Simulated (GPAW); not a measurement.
## CdSe (Cadmoselite): one start, several treatments of the self-energy

Aim: compare treatments of exchange, screening and correlation for the gap of CdSe (Cadmoselite).

Method: LDA and many-body steps on it, plane waves, in GPAW 26.7.0.

This is a report of a sequence of runs, with most program output left out.

The database entry behind the starting cell differs from later determinations by our own check (inner coordinate of an old entry), so it need not match the best structure at ambient conditions.

### Step 1. Starting point

It takes space group P6_3mc (No. 186, hexagonal). The conventional cell has a = 4.300 Å, b = 4.300 Å, c = 7.020 Å, α = 90.00°, β = 90.00°, γ = 120.00°. Nearest to Cd lie 4 Se at 2.61 to 2.70 Å. Se has 4 Cd at 2.61 to 2.70 Å nearest. Farther neighbours and most contacts between anions are not listed.

Coordinates:

```xyz
4
Lattice="4.3000 0.0000 0.0000 -2.1500 3.7239 0.0000 0.0000 0.0000 7.0200" Properties=species:S:1:pos:R:3 pbc="T T T"
Cd    0.0000    2.4826    0.0000
Cd    2.1500    1.2413    3.5100
Se    0.0000    2.4826    2.7027
Se    2.1500    1.2413    6.2127
```

The cell and positions come from the Crystallography Open Database and are kept as given unless a step says otherwise.

### Step 2. Empty states on the mesh, 3×3×2 mesh, 366 bands

This step: GPAW 26.7.0; DFT, LDA, plane waves, PAW.

The sums over transitions need many empty states on a uniform mesh; this step solves for them.

run.py reads:

```python
import json
import numpy as np
from gpaw.mpi import world
from gpaw import GPAW

calc = GPAW('gs.gpw').fixed_density(kpts={'size': (3, 3, 2), 'gamma': True},
    parallel={'domain': 1, 'band': 1},
    txt='nscf.txt')
calc.diagonalize_full_hamiltonian(nbands=366)
calc.write('full.gpw', mode='all')
res = {}
kpts = calc.get_ibz_k_points()
res['kpts'] = kpts
res['eigenvalues'] = [calc.get_eigenvalues(kpt=k) for k in range(len(kpts))]
res['n_electrons'] = calc.get_number_of_electrons()

if world.rank == 0:
    with open('result.json', 'w') as f:
        json.dump(res, f, default=lambda x: x.tolist())
```

Launch:

```sh
$ mpirun -n 4 gpaw python run.py
```

Run time: 33 s. Hardware: 4 MPI ranks of Arm Neoverse V1, shared host; peak memory 2.2 GiB; 2.2 min of CPU time.

This step gave:

* gap: 0.4228 eV
* k of the valence top: 0, 0, 0
* k of the conduction bottom: 0, 0, 0
* least direct gap: 0.4228 eV
* k points computed: 6
* lowest point of the top converged band, above the valence top: 114.2405 eV

On this mesh the gap is 0.423 eV.

### Step 3. G0W0, Godby-Needs plasmon pole

Now the one-shot GW correction: screening in the RPA, then the self-energy of the levels asked for.

This step: G0W0 with a vertex from the rALDA kernel on LDA, plane waves, PAW.

run.py reads:

```python
import json
import numpy as np
from gpaw.mpi import world
from gpaw.response.g0w0 import G0W0

gw = G0W0('full.gpw',
    filename='gw',
    kpts=[0],
    bands=(16, 20),
    ecut=125,
    nbands=356,
    integrate_gamma='WS',
    ppa=True,
    xc='rALDA',
    fxc_mode=None,
    fxc_modes=['GWP', 'GWS', 'GWG'],
    do_GW_too=True)
gw.calculate()
res = {mode: {k: v for k, v in r.items() if k != 'sigma_eskwn'}
       for mode, r in gw.all_results.items()}

if world.rank == 0:
    with open('result.json', 'w') as f:
        json.dump(res, f, default=lambda x: x.tolist())
```

Launch:

```sh
$ mpirun -n 4 gpaw python run.py
```

Run time: 12 min. Hardware: 4 MPI ranks; peak memory 10 GiB; 46 min of CPU time.

This step gave:

```yaml
gap_with_the_vertex_in_the_polarisability: 1.245 eV
gap_with_the_vertex_in_the_self_energy: 1.447 eV
gap_with_the_vertex_in_both: 1.382 eV
g0w0_gap_on_the_points_computed: 1.319 eV
least_direct_g0w0_gap_on_the_computed_points: 1.319 eV
z_at_the_valence_top: 0.7850
z_at_the_conduction_bottom: 0.8043
starting_gap_on_the_mesh: 0.4228 eV
k_of_the_valence_top: 0, 0, 0
k_of_the_conduction_bottom: 0, 0, 0
```

The gap on the mesh goes from 0.42 eV to 1.32 eV, a correction of +0.90 eV.

### Step 4. G0W0 with rALDA vertex

run.py: that of step 3 with these lines changed.

```diff
@@ -9,4 +9,4 @@
     bands=(16, 20),
-    ecut=125,
-    nbands=356,
+    ecut=75,
+    nbands=165,
     integrate_gamma='WS',
@@ -14,5 +14,3 @@
     xc='rALDA',
-    fxc_mode=None,
-    fxc_modes=['GWP', 'GWS', 'GWG'],
-    do_GW_too=True)
+    fxc_mode='GWG')
 gw.calculate()
```

Launch:

```sh
$ mpirun -n 4 gpaw python run.py
```

Run time: 2.5 min. Hardware: 4 MPI ranks; peak memory 4.9 GiB; 10 min of CPU time.

This step gave:

```
quasiparticle gap on the points computed              : 1.352 eV
least direct quasiparticle gap on the computed points : 1.352 eV
Z at the valence top                                  : 0.7931
Z at the conduction bottom                            : 0.8143
starting gap on the mesh                              : 0.4228 eV
k of the valence top                                  : 0, 0, 0
k of the conduction bottom                            : 0, 0, 0
```

Against G0W0 in GPAW (3×3×2 mesh, 356 bands, screening to 125 eV, Godby-Needs plasmon pole), the gap moves by +0.033 eV.

### Step 5. The runs together

Times are wall times on 4 MPI ranks of Arm Neoverse V1, shared host, good to a factor of about two.

```
                           run   mesh  bands  screening cutoff (eV)  DFT gap (eV)  gap on the mesh (eV)  direct (eV)     time
G0W0, Godby-Needs plasmon pole  3×3×2    356                    125         0.423                 1.319        1.319   12 min
        G0W0 with rALDA vertex  3×3×2    165                     75         0.423                 1.352        1.352  2.5 min
```

### Step 6. Outcome

```
G0W0, Godby-Needs plasmon pole : 1.319 eV
G0W0 with rALDA vertex         : 1.352 eV
known limits                   : not at the basis limit; no spin-orbit coupling; coarse k mesh
```

G0W0 with rALDA vertex: +0.033 eV against G0W0, Godby-Needs plasmon pole, at other bands or cutoff, so not like for like. With the rALDA kernel as a vertex the gap is 1.24 eV (in the polarisability), 1.45 eV (in the self-energy) and 1.38 eV (in both), against 1.32 eV without. Bands and cutoff are finite, so the gap is not at the basis limit. The miss can reach some tenths of an eV and take either sign; the mesh is an error of its own. These stock PAW sets were not made for GW; the filled d or f shell of Se lies in the frozen core, which bears on start and correction. In the G0W0 runs levels were corrected at 1 k point alone, so a gap called «on the mesh» is the least over those, and an edge elsewhere would be missed. The 3×3×2 mesh is coarse for this cell, which bears on the long-range parts of exchange and screening. The many-body steps are scalar-relativistic: spin-orbit coupling is not in them.

[Paths, hosts, dates, memory and timing lines, banners, echoed tables and standing remarks are left out of the program output.]

[Logs are printed without paths, hosts, clocks, repeated set-up lines and the standing remarks that a program may print on its own settings, such as how far it seeks lower states.]

[Runs of the session that timed out or met a known fault of the program may be left out.]

[Hosts, paths, dates, database ids (printed as entryN), source tags and the programs' standing remarks are cut or masked in the printed files.]
